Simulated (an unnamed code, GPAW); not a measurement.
# MoI2O2 (model structure): what the settings do to the optical spectrum, part 2 of 2

Aim: to see which settings the spectrum of MoI2O2 (model structure) depends on. The structure is a model built here, which may or may not match a known phase. The cell is first relaxed with the unnamed code.

GPAW 26.7.0; DFT, PBE, plane-wave PAW (GPAW data sets), scalar-relativistic, RPA, optical limit.

So far. Step 7 (Carrier damping, 0.4 eV): The strongest peak hardly moves (1.316 to 1.314 eV). Step 8 (Fewer bands): The strongest peak stays at 1.32 eV.

## 9. Coarser mesh, 6×6×1

A change of the response mesh tests the sum over the zone.

This step: DFT, PBE, plane-wave PAW (GPAW data sets), scalar-relativistic, bands at fixed density (GPAW 26.7.0).

Input file nscf.py:

```python
from ase.dft.bandgap import bandgap
from gpaw import GPAW, FermiDirac

calc = GPAW('gs.gpw').fixed_density(kpts={'size': (6, 6, 1), 'gamma': True}, nbands=80, convergence={'bands': 74},
                                    occupations=FermiDirac(0.05), txt='nscf.txt')
print('gap (eV)', bandgap(calc, output=None)[0])
print('direct gap (eV)', bandgap(calc, direct=True, output=None)[0])
print('top band over the Fermi level (eV)', min(calc.get_eigenvalues(kpt=k)[73] for k in range(len(calc.get_ibz_k_points()))) - calc.get_fermi_level())
calc.write('full.gpw', mode='all')
```

On the command line:

```console
$ OMP_NUM_THREADS=1 python nscf.py
```

Numbers of over 12 decimals in the logs are rounded to 6 here.

Output:

```text
Diagonalizing LCAO Hamiltonian
Converting LCAO to pw mode
convergence criteria:
- Maximum integral of absolute [eigenst]ate change: 4e-08 eV^2 / valence electron
maximum number of iterations: 150

SCF iterations
|iter     |      energy | eigst |  dens |
|iter:   1||             | +3.45 |       |
|iter:   2||             | +2.16 |       |
|iter:   3||             | +1.28 |       |
[...]
|iter:  18||             | -6.63 |       |
|iter:  19||             | -7.02 |       |
|iter:  20||             | -7.41c|       |
SCF steps: 20
  __  _  _
 | _ |_)|_||  |
 |__||  | ||/\| - 26.7.0

Versions:
  Python: 3.12.14
  ASE:    3.29.0
  Numpy:  2.5.5
  Scipy:  1.18.1
  Libxc:  7.0.0

Input parameters:
  mode=PW(ecut=450.000000),
  convergence={'bands': 74},
  gpts=array([ 20,  20, 105]),
  kpts=MonkhorstPack(size=(6, 6, 1), gamma=True),
  maxiter=150,
  nbands=80,
  occupations=Occupations(name='fermi-dirac', width=0.05, fixmagmom=False),
  parallel={},
  xc=XC(name='PBE')

--- standard output ---
gap (eV) 0.0
direct gap (eV) 0.0
top band over the Fermi level (eV) 18.744942
```

## 10. Dielectric function on the coarser mesh, 6×6×1

This step: DFT, PBE, plane-wave PAW (GPAW data sets), scalar-relativistic, RPA, optical limit (GPAW 26.7.0).

Input file df.py:

```python
from gpaw.response.df import DielectricFunction

df = DielectricFunction('full.gpw', frequencies={'type': 'nonlinear', 'domega0': 0.03, 'omega2': 8},
                        ecut=80,
                        eta=0.2,
                        nbands=74,
                        truncation='2D',
                        rate=0.05,
                        txt='df.txt')
for direction in ['x']:
    df.get_polarizability(xc='RPA', direction=direction, filename=f'df_{direction}.csv')
```

On the command line:

```console
$ OMP_NUM_THREADS=1 python df.py
```

Output:

```text
Using integrator: PointIntegrator
NonLinearFrequencyDescriptor(from 0.000 to 82.780 eV, 523 points)
Nonperiodic BCs:  [False False  True]
Using integrator: PointIntegrator
NonLinearFrequencyDescriptor(from 0.000 to 82.780 eV, 523 points)
Nonperiodic BCs:  [False False  True]
Using integrator: PointIntegrator

Calculating chi0 body with:
    Ground state adapter containing:
    Number of spins: 1
    Number of kpoints: 36
    Number of irreducible kpoints: 10
    Number of completely occupied states: 19
    Number of partially occupied states: 23

[...]
Integral kind: spectral function wings

Calculating drude chi0 with:
    Number of frequency points:523
    Plasma frequency decay rate: 0.05 eV

    Ground state adapter containing:
    Number of spins: 1
    Number of kpoints: 36
    Number of irreducible kpoints: 10
    Number of completely occupied states: 19
    Number of partially occupied states: 23

Symmetries of q_c:
    Direct symmetries (Uq -> q): 16
    Indirect symmetries (TUq -> q): 0
In total 16 allowed symmetries.

10 groups of equivalent kpoints. 72.222222% reduction.

Integral kind: intraband
Plasma frequency:
[[1.99+0.j 0.  +0.j 0.  +0.j]
 [0.  +0.j 1.99+0.j 0.  +0.j]
 [0.  +0.j 0.  +0.j 0.  +0.j]]
```

The sum runs over mesh points 0.28 Å⁻¹ apart with no interpolation, so peaks are partly noise of the mesh, and the Drude plasma energy, a sum over the Fermi surface, isn't converged.

The absorbance of the free sheet has structure finer than the step of the table below, so its rows give means over 0.5 eV, whole bins alone (the curve runs from 0.305 to 18.6 eV). Peaks (eV: height): base run 1.31: 15.0, 9.15: 11.6, 15.05: 9.86; dielectric function on the coarser mesh, 6×6×1 1.28: 24.0, 5.61: 5.99, 7.10: 9.30, 9.15: 11.4, 10.45: 15.3, 15.25: 11.5.

The runs together. Table of absorbance of the free sheet by photon energy; means over each step:

```tsv
photon energy (eV)	base run (%)	dielectric function on the coarser mesh, 6×6×1 (%)
1.0	6.49	12.2
1.5	11.6	15.3
2.0	5.71	4.85
2.5	3.53	3.42
3.0	3.18	4.12
3.5	3.24	3.48
4.0	3.64	3.69
4.5	4.10	4.54
5.0	3.50	4.59
5.5	4.26	5.23
6.0	4.60	4.07
6.5	4.17	3.49
7.0	5.43	7.48
7.5	7.13	6.41
8.0	9.37	7.98
8.5	10.8	9.64
9.0	11.3	10.5
9.5	11.2	9.29
10.0	10.3	10.5
10.5	10.0	13.9
11.0	8.37	10.3
11.5	7.76	7.99
12.0	6.71	5.79
12.5	6.24	5.31
13.0	7.19	6.07
13.5	7.89	7.30
14.0	8.71	7.48
14.5	8.86	7.93
15.0	9.51	9.77
15.5	8.66	10.5
16.0	8.08	9.18
16.5	7.57	8.57
17.0	7.35	6.97
17.5	7.02	5.95
18.0	6.85	6.61
```

## 11. Outcome

```json
{
  "strongest absorbance peak": "1.32 eV",
  "peak absorbance": "15.0 %"
}
```

In the base run the highest peak of the absorbance, the carriers’ rise at the lowest energies apart, is 15.0 % of normally incident light, at 1.32 eV (E ∥ x, up to 19 eV). The carriers' damping of 0.05 eV is typed, not computed; it shapes the response at the lowest energies. The run has no spin polarisation; magnetic order or correlation, untested here, could change the spectrum. Spin-orbit coupling is left out although heavy atoms are present. The sum runs over mesh points, so small or evenly spaced maxima can still be ripples of the mesh. The curves end at 19 eV, about where the summed bands run out. GPAW gives the polarisability directly, with the Coulomb interaction cut off across the sheet. In this version of GPAW the matrix elements of the optical limit are incomplete, which can lower ε − 1 by up to a tenth where first-row anions or d states rule, and shift it by more in d metals. GPAW's carrier term has the form −ωp²/(ω + i·rate)², which damps like twice the rate and fails at low energy, so the curves leave the lowest energies out.

[Machine, clock and banner lines and Python warnings are left out of the logs.]

[Logs are printed without paths, hosts, clocks, repeated set-up lines and the standing remarks that a program may print on its own settings, such as how far it seeks lower states.]

[Hosts, paths, dates, database ids (printed as entryN), source tags and the programs' standing remarks are cut or masked in the printed files.]
